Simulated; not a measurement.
**Bands by layer and vacuum level of monolayer T-CdBr2**

How far below the vacuum do the levels of monolayer T-CdBr2 lie, and where along the normal do they sit?

Method: DFT, PBEsol, plane-wave PAW, default files, scalar-relativistic, in the first sound run; inputs show where later runs differ.

## 1. The structure

The cell holds 3 atoms: 2 Br and 1 Cd. Its edges and angles: a = 4.018 Å, b = 4.018 Å, c = 18.128 Å, α = 90.0°, β = 90.0°, γ = 120.0°. It derives from CdBr2. How the cell was made: sheets cut from a layered crystal; 1 sheet. Regions: L1, 1 atom (1 Br); L2, 1 atom (1 Cd); L3, 1 atom (1 Br). Vacuum lies along c.

As a file:

```cif
data_structure
_symmetry_space_group_name_H-M 'P 1'
_symmetry_Int_Tables_number 1
_cell_length_a 4.0185
_cell_length_b 4.0185
_cell_length_c 18.1277
_cell_angle_alpha 90.000
_cell_angle_beta 90.000
_cell_angle_gamma 120.000
_cell_volume 253.51
loop_
_atom_site_label
_atom_site_type_symbol
_atom_site_fract_x
_atom_site_fract_y
_atom_site_fract_z
_atom_site_occupancy
Br1 Br 0.00000 0.00000 0.58627 1
Cd2 Cd 0.33333 0.66667 0.50000 1
Br3 Br 0.66667 0.33333 0.41373 1
```

## 2. Relaxing the atoms

The cut or typed positions aren't at rest, and spectra shift with geometry, so the relaxation comes first. A dispersion term is on.

Input file input.yaml:

```yaml
crystal:
  lattice:
    - [4.01849903, 0.0, 0.0]
    - [-2.009249515, 3.480122245, 0.0]
    - [0.0, 0.0, 18.1276609276]
  atoms:
    - { symbol: Br, position: [0.0, 0.0, 0.586267637] }
    - { symbol: Cd, position: [0.333333333, 0.666666667, 0.5] }
    - { symbol: Br, position: [0.666666667, 0.333333333, 0.413732363] }
kpoints:
  mp_grid: { grid: [6, 6, 1] }
scf:
  occupations: { method: fermi_dirac, width: 0.02 }
  n_extra_bands: 8
hamiltonian:
  xc: pbesol
  pseudopotentials: { kind: paw }
  dispersion: d3bj
output:
  forces: true
  write_potential: true
  volumetric_format: []
relax:
  f_tol: 0.03
  max_steps: 45
```

On the command line:

```console
$ dft run input.yaml --threads 2 --pin off --max-ram 4096MiB --backend cpu --events-out ev --progress --plain --runs-dir out
```

Numbers of over 12 decimals in the logs are rounded to 6 here.

Output:

```text
scf.n_extra_bands = 8 over 17 filled bands (N_el = 34.0): the run solves 25 bands
Engine: dft, aarch64-unknown-linux-gnu
Pseudopotentials: kind: paw
Pseudopotential: Br, paw, valence charge 7, recommended cutoff 420 eV (normal), Br.paw
Pseudopotential: Cd, paw, valence charge 20, recommended cutoff 420 eV (normal), Cd.paw
Functional definition: PBEsol
  exchange = pbesol_x
  correlation = pbesol_c
Crystal: 3 atoms, lattice volume = 253.513 Å³
Basis set: ecut = 420 eV, 4945 PW (Γ), exchange–correlation on 54×54×250 points (8 copies of the dense FFT grid, shifted against one another)
Bands: 25, of which v1, the nominal top of the filled ones, is band 17 counted from 1 (16 counted from 0)
Symmetry: 12 space group operations
Space group: P-3m1 (ITA 164), of the structure as read, at distance tolerance 6.3e-5 Å
k-points: 7 of 36
Non-local potential: Br, projectors of the file, l = 0: 2, l = 1: 2, l = 2: 2
Non-local potential: Cd, projectors of the file, l = 0: 3, l = 1: 2, l = 2: 2, l = 3: 1
PAW form: soft (Blöchl's): semilocal exchange-correlation on the pseudo side does not see the compensation charge
PAW frozen core: Br, regenerated for the run's functional, and the local potential with it (the file was generated under x = pbe(κ = 0.804, μ = 0.219515), c = pbe(β = 0.066725))
PAW frozen core: Cd, regenerated for the run's functional, and the local potential with it (the file was generated under x = pbe(κ = 0.804, μ = 0.219515), c = pbe(β = 0.066725))
PAW one-centre angular grid: Br, 110 points (default); XC on 64 Gauss nodes
PAW one-centre angular grid: Cd, 590 points (default); XC on 64 Gauss nodes
Initial density: superposition of atomic densities (neutral atoms: chi_scale 0, normalization atom), corrected by the library's trained network
Initial wavefunctions: pseudopotential atomic-orbital guess
Functional: x = pbesol(κ = 0.804, μ = 0.123457), c = pbesol(β = 0.046)
SCF iter   1: F=—  HF=-13660.029243 eV  |F-HF|=—  |Δ(HF+E_count)|=         —  Δρ=2.09e-3  dr2=1.21e-2  ethr=1.77e-3  ⟨swp⟩=10.0  Hψ=1108  notcnv=0
preconditioner: auto → Resta (q_TF=auto, 1.952 Å⁻¹)  ε∞=1.8  [insulator: Δε(μ)=3.204 eV  Ē_g=12.968 eV  σ=0.020 eV  W_gap=1.00  n_scr=40 (ndim 8)  ℏωp=11.9 eV  f_vac=0.646  D(μ)=0.00/eV (n_scr^D=0)  ε∞_Penn≈1.8  vacuum switching on, ρ_ref=1.2e-2 e/Å³]
SCF iter   2: F=—  HF=-13660.026061 eV  |F-HF|=—  |Δ(HF+E_count)|=   3.18e-3  Δρ=6.99e-4  dr2=1.51e-3  ethr=3.57e-5  ⟨swp⟩=2.9  Hψ=365  notcnv=0  defer=20
SCF iter   3: F=—  HF=-13660.026010 eV  |F-HF|=—  |Δ(HF+E_count)|=   5.08e-5  Δρ=2.95e-4  dr2=2.18e-4  ethr=4.43e-6  ⟨swp⟩=3.3  Hψ=271  notcnv=0  defer=20
SCF iter   4: F=—  HF=-13660.026002 eV  |F-HF|=—  |Δ(HF+E_count)|=   8.64e-6  Δρ=1.08e-4  dr2=1.90e-5  ethr=6.41e-7  ⟨swp⟩=2.1  Hψ=281  notcnv=0  defer=20
iter 5 did not close the SCF: its close was put off for the readings that it lacked (scf_convergence_deferred on its scf_iter line)
SCF iter   5: F=-13660.026014 eV  HF=-13660.026013 eV  |F-HF|=6.58e-7  |Δ(HF+E_count)|=   1.14e-5  Δρ=2.17e-5  dr2=1.19e-6  ethr=5.59e-8  ⟨swp⟩=2.0  Hψ=216  notcnv=0  defer=20
SCF iter   6: F=-13660.026014 eV  HF=-13660.026014 eV  |F-HF|=5.60e-8  |Δ(HF+E_count)|=   7.30e-7  Δρ=4.62e-6  dr2=5.77e-8  ethr=3.49e-9  ⟨swp⟩=9.1  Hψ=1279  notcnv=0
SCF 1 converged in 6 iterations: F = -13660.026014 eV  dr2 = 5.77e-8
  greatest PAW one-centre occupation: 1.000 electrons in one spin orbital (limit 2), on the Cd atom at site 1 (counted from 0), in its partial waves of l = 0
relax step   1: F+E_penalty+E_count = -13660.02601395 eV  Δ(F+E_penalty+E_count) = +0.000e0 eV  max|allowed force component| = 2.186e-1 eV/Å  Δτ_max = 0.0000 Å  (6 SCF iters, dr2 threshold 2.25e-5 eV, accepted)
Initial density: handed on by an earlier stage of this run
Initial wavefunctions: those handed on with the density
iter 1 solved again at ethr=1.52e-5 eV; its pass at ethr=3.10e-3 eV (dr2=5.16e-3 eV) is discarded
SCF iter   1: F=—  HF=-13660.029594 eV  |F-HF|=—  |Δ(HF+E_count)|=         —  Δρ=1.16e-3  dr2=5.63e-3  ethr=1.52e-5  ⟨swp⟩=2.6  Hψ=792  notcnv=0  defer=19
preconditioner: auto → Resta (q_TF=auto, 1.952 Å⁻¹)  ε∞=1.8  [insulator: Δε(μ)=3.365 eV  Ē_g=13.118 eV  σ=0.020 eV  W_gap=1.00  n_scr=40 (ndim 8)  ℏωp=11.9 eV  f_vac=0.655  D(μ)=0.00/eV (n_scr^D=0)  ε∞_Penn≈1.8  vacuum switching on, ρ_ref=1.2e-2 e/Å³]
SCF iter   2: F=—  HF=-13660.028086 eV  |F-HF|=—  |Δ(HF+E_count)|=   1.51e-3  Δρ=5.40e-4  dr2=6.37e-4  ethr=1.52e-5  ⟨swp⟩=2.1  Hψ=227  notcnv=0  defer=19
SCF iter   3: F=—  HF=-13660.027890 eV  |F-HF|=—  |Δ(HF+E_count)|=   1.97e-4  Δρ=1.68e-4  dr2=7.82e-5  ethr=1.87e-6  ⟨swp⟩=2.0  Hψ=240  notcnv=0  defer=19
SCF iter   4: F=—  HF=-13660.027884 eV  |F-HF|=—  |Δ(HF+E_count)|=   5.95e-6  Δρ=4.53e-5  dr2=4.58e-6  ethr=2.30e-7  ⟨swp⟩=2.6  Hψ=238  notcnv=0  defer=19
SCF iter   5: F=-13660.027884 eV  HF=-13660.027884 eV  |F-HF|=8.03e-8  |Δ(HF+E_count)|=   6.14e-7  Δρ=1.68e-5  dr2=5.63e-7  ethr=8.79e-9  ⟨swp⟩=11.3  Hψ=1249  notcnv=0
SCF 2 converged in 5 iterations: F = -13660.027884 eV  dr2 = 5.63e-7
relax step   2: F+E_penalty+E_count = -13660.02788421 eV  Δ(F+E_penalty+E_count) = -1.870e-3 eV  max|allowed force component| = 2.026e-1 eV/Å  Δτ_max = 0.0765 Å  (5 SCF iters, dr2 threshold 2.99e-6 eV, accepted)
SCF iter   1: F=—  HF=-13660.035453 eV  |F-HF|=—  |Δ(HF+E_count)|=         —  Δρ=5.68e-4  dr2=1.28e-3  ethr=4.05e-5  ⟨swp⟩=5.1  Hψ=546  notcnv=0  defer=20
preconditioner: auto → Resta (q_TF=auto, 1.952 Å⁻¹)  ε∞=1.8  [insulator: Δε(μ)=3.319 eV  Ē_g=13.025 eV  σ=0.020 eV  W_gap=1.00  n_scr=40 (ndim 8)  ℏωp=11.9 eV  f_vac=0.651  D(μ)=0.00/eV (n_scr^D=0)  ε∞_Penn≈1.8  vacuum switching on, ρ_ref=1.2e-2 e/Å³]
SCF iter   2: F=—  HF=-13660.035051 eV  |F-HF|=—  |Δ(HF+E_count)|=   4.02e-4  Δρ=2.70e-4  dr2=1.57e-4  ethr=3.76e-6  ⟨swp⟩=2.0  Hψ=303  notcnv=0  defer=20
SCF iter   3: F=—  HF=-13660.035014 eV  |F-HF|=—  |Δ(HF+E_count)|=   3.67e-5  Δρ=8.33e-5  dr2=1.93e-5  ethr=4.61e-7  ⟨swp⟩=2.6  Hψ=244  notcnv=0  defer=20
SCF iter   4: F=-13660.035012 eV  HF=-13660.035012 eV  |F-HF|=1.78e-7  |Δ(HF+E_count)|=   1.99e-6  Δρ=2.26e-5  dr2=1.11e-6  ethr=7.55e-9  ⟨swp⟩=12.0  Hψ=1322  notcnv=0
SCF 3 converged in 4 iterations: F = -13660.035012 eV  dr2 = 1.11e-6
  Residual-converged pass: ⟨swp⟩=1.0  Hψ=203  notcnv=0  max |occ|·‖R‖ = 7.0e-9 eV (tolerance 1.0e-8 eV)  dr2=1.11e-6  dr2_onsite=5.14e-8  max |Δocc| = 0.0e0
relax step   3: F+E_penalty+E_count = -13660.03501225 eV  Δ(F+E_penalty+E_count) = -7.128e-3 eV  max|allowed force component| = 1.218e-2 eV/Å  Δτ_max = 0.0378 Å  (4 SCF iters, dr2 threshold 2.57e-6 eV, accepted)
iter 1 solved again at ethr=3.24e-9 eV; its pass at ethr=3.10e-3 eV (dr2=1.10e-6 eV) is discarded
SCF iter   1: F=—  HF=-13660.035016 eV  |F-HF|=—  |Δ(HF+E_count)|=         —  Δρ=2.25e-5  dr2=1.10e-6  ethr=3.24e-9  ⟨swp⟩=1.0  Hψ=518  notcnv=0  defer=20
preconditioner: auto → Resta (q_TF=auto, 1.952 Å⁻¹)  ε∞=1.8  [insulator: Δε(μ)=3.312 eV  Ē_g=13.036 eV  σ=0.020 eV  W_gap=1.00  n_scr=40 (ndim 8)  ℏωp=11.9 eV  f_vac=0.650  D(μ)=0.00/eV (n_scr^D=0)  ε∞_Penn≈1.8  vacuum switching on, ρ_ref=1.2e-2 e/Å³]
SCF iter   2: F=—  HF=-13660.035012 eV  |F-HF|=—  |Δ(HF+E_count)|=   3.73e-6  Δρ=1.01e-5  dr2=2.22e-7  ethr=3.24e-9  ⟨swp⟩=2.7  Hψ=272  notcnv=0  defer=20
SCF iter   3: F=-13660.035013 eV  HF=-13660.035013 eV  |F-HF|=1.54e-8  |Δ(HF+E_count)|=   8.91e-8  Δρ=4.27e-6  dr2=4.97e-8  ethr=2.94e-10  ⟨swp⟩=9.9  Hψ=1051  notcnv=0
SCF 4 converged in 3 iterations: F = -13660.035013 eV  dr2 = 4.97e-8
relax step   4: F+E_penalty+E_count = -13660.03501256 eV  Δ(F+E_penalty+E_count) = -3.083e-7 eV  max|allowed force component| = 1.207e-2 eV/Å  Δτ_max = 0.0000 Å  (3 SCF iters, accepted)
NSCF: frozen V_eff on 7 k-points
the band table was solved once a step of the walk had ended and its energy, with any forces and stress, was formed, with the checks that follow a solve (1202 applications of the Hamiltonian). They found nothing against the state; the energy, forces and stress were not computed again (output.eigenvalues in the input reference)
SCF converged after 3 iterations
Free energy (F): -13660.035013 eV
Harris-Foulkes:  -13660.035013 eV  (|F-HF|=1.54e-8)
Internal energy: -13660.035013 eV  (E = F + TS)
E sigma→0 (E₀):  -13660.035013 eV
Fermi energy:    -1.738297 eV
--- Per-component energies (eV) ---
  E_band       = -822.063407
  E_kinetic    = 770.622841
  E_local      = -18268.260768  (includes V_loc(G=0)·N_el)
  E_nonlocal   = 179.342880
  E_hartree    = 8744.304089
  E_xc         = -697.056010
  E_vxc        = -426.796442  (∫ρ·V_xc dr)
  E_paw        = -8421.278654  (= ΣΔE_a)
  E_vpaw       = -565.562718  (= ΣTr[D̂ρ^β])
  E_aug_tail   = 0.000012  (compensation charges beyond the density's cutoff)
  E_ewald      = 4032.239064
  E_disp       = -0.474967  (pairwise vdW)
  E_core_change = 0.526500  (= ΣΔE_core)
  E_smearing   = -0.000000  (= −TS)
  E_closure    = 0.000000  (closes the sum)
  Σ components = -13660.035013   (vs F -13660.035013, Δ=0.00e0)
--- Forces (eV/Å), atoms counted from 1 ---
  atom   1  Br     0.00000000     0.00000000    -0.01206528
  atom   2  Cd     0.00000000     0.00000000     0.00000000
  atom   3  Br     0.00000000    -0.00000000     0.01206528
  max |Σ_I F_I| component: 3.70e-17 eV/Å
--- Band table (eV; the first three rows and the last of 7) ---
  k-point 0: bands = [... 13 lower, -3.8539, -3.8539, -3.4119, -3.4119, -0.1004, 1.8234, 3.5878, 3.6493, ... 4 higher]
  k-point 1: bands = [... 13 lower, -4.1238, -4.0043, -3.9189, -3.4221, 0.5769, 2.6276, 3.5271, 3.9077, ... 4 higher]
  k-point 2: bands = [... 13 lower, -4.6284, -4.5950, -3.7168, -3.4699, 0.7255, 2.7309, 4.4703, 4.6593, ... 4 higher]
  k-point 6: bands = [... 13 lower, -5.5901, -5.2198, -3.7561, -3.7561, 1.1191, 4.2308, 4.2308, 5.5905, ... 4 higher]
--- Relaxed structure (4 steps of the walk, 4 accepted, 0 SCFs on fresh bases) ---
  F+E_penalty+E_count = -13660.03501256 eV   max|allowed force component| = 1.207e-2 eV/Å
  atoms:
    - { symbol: Br, position: [-2.0555406066520836e-19, -4.111081213304162e-19, 0.584135] }
    - { symbol: Cd, position: [0.333333, 0.666667, 0.5] }
    - { symbol: Br, position: [0.666667, 0.333333, 0.415865] }
```

Elapsed: 6.1 s, on 2 threads of Arm Neoverse V1, shared host; peak memory 0.45 GiB.

Step by step:

| step | energy less that of the first step (eV) | largest force component (eV/Å) |
| --- | --- | --- |
| 1 | 0.0000 | 0.2186 |
| 2 | -0.0019 | 0.2026 |
| 3 | -0.0090 | 0.0122 |
| 4 | -0.0090 | 0.0121 |

The run keeps the 12 symmetry operations that it works with, so distortions that break them were not tested.

The atoms that moved most (Å):

| atom | dx | dy | dz | length |
| --- | --- | --- | --- | --- |
| Br3 | 0.000 | 0.000 | 0.039 | 0.039 |
| Br1 | 0.000 | 0.000 | -0.039 | 0.039 |

The relaxed structure:

```xyz
3
Lattice="4.0185 0.0000 0.0000 -2.0092 3.4801 0.0000 0.0000 0.0000 18.1277" Properties=species:S:1:pos:R:3
Br    0.0000    0.0000   10.5890
Cd    0.0000    2.3201    9.0638
Br    2.0092    1.1600    7.5387
```

This step gave:

```
free energy                                                         : -13660.0350 eV
Fermi energy                                                        : -1.738 eV
symmetry operations                                                 : 12
gap on the k-mesh                                                   : 3.312 eV
ionisation potential, upper face                                    : 7.263 eV
upper vacuum level less the lowest empty level (Kohn–Sham affinity) : 3.951 eV
ionisation potential, lower face                                    : 7.263 eV
```

The relaxation ends 3.0 meV an atom lower, with a largest force component of 0.012 eV/Å.

(Part 1 of 3 ends here.)

[Logs are printed without paths, hosts, clocks, repeated set-up lines and the standing remarks that a program may print on its own settings, such as how far it seeks lower states.]

[Hosts, paths, dates, database ids (printed as entryN), source tags and the programs' standing remarks are cut or masked in the printed files.]

[Maps of the electrostatic potential energy from the program leave out the sawtooth potential of an applied field or a dipole correction, so their vacuum need not be flat; work functions include it.]
